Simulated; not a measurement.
CaH2SO sheet (P3m1):

```
CELL_PARAMETERS angstrom
3.96992 0.00000 0.00000
-1.98496 3.43805 0.00000
0.00000 0.00000 33.01597
ATOMIC_POSITIONS crystal
Ca 0.66667 0.33333 0.29764
S 0.00000 0.00000 0.34379
O 0.33333 0.66667 0.26686
H 0.00000 0.00000 0.38447
H 0.33333 0.66667 0.23746
```

Q: How large are the leading components of χ(2) far below the gap, by density functional theory with PBE, without spin-orbit coupling?

A: By program:

```csv
component,"unnamed code, PBE, with local fields (nm·pm/V)"
xxy,6.6
xxz,4.5
yyy,6.6
yyz,4.5
zzz,0.7
```

Sizes are given without sign. The space group P3m1 has no centre of inversion. A semilocal gap that is too small makes χ(2) too large.

Note: cells built here by substitution need not match a known phase.

Measured cost of the runs behind these results (PBE, CaH2SO, 5 atoms, k-mesh 8×8×1, cutoff 420 eV), all on 4 threads of AMD EPYC 9R45 (Zen 5), shared host:

| run | wall time |
| --- | --- |
| cell relaxation | 7.3 s |
| SCF and bands | 4 s |
| dielectric response | 97 s |

[Logs are printed without paths, hosts, clocks, repeated set-up lines and the standing remarks that a program may print on its own settings, such as how far it seeks lower states.]
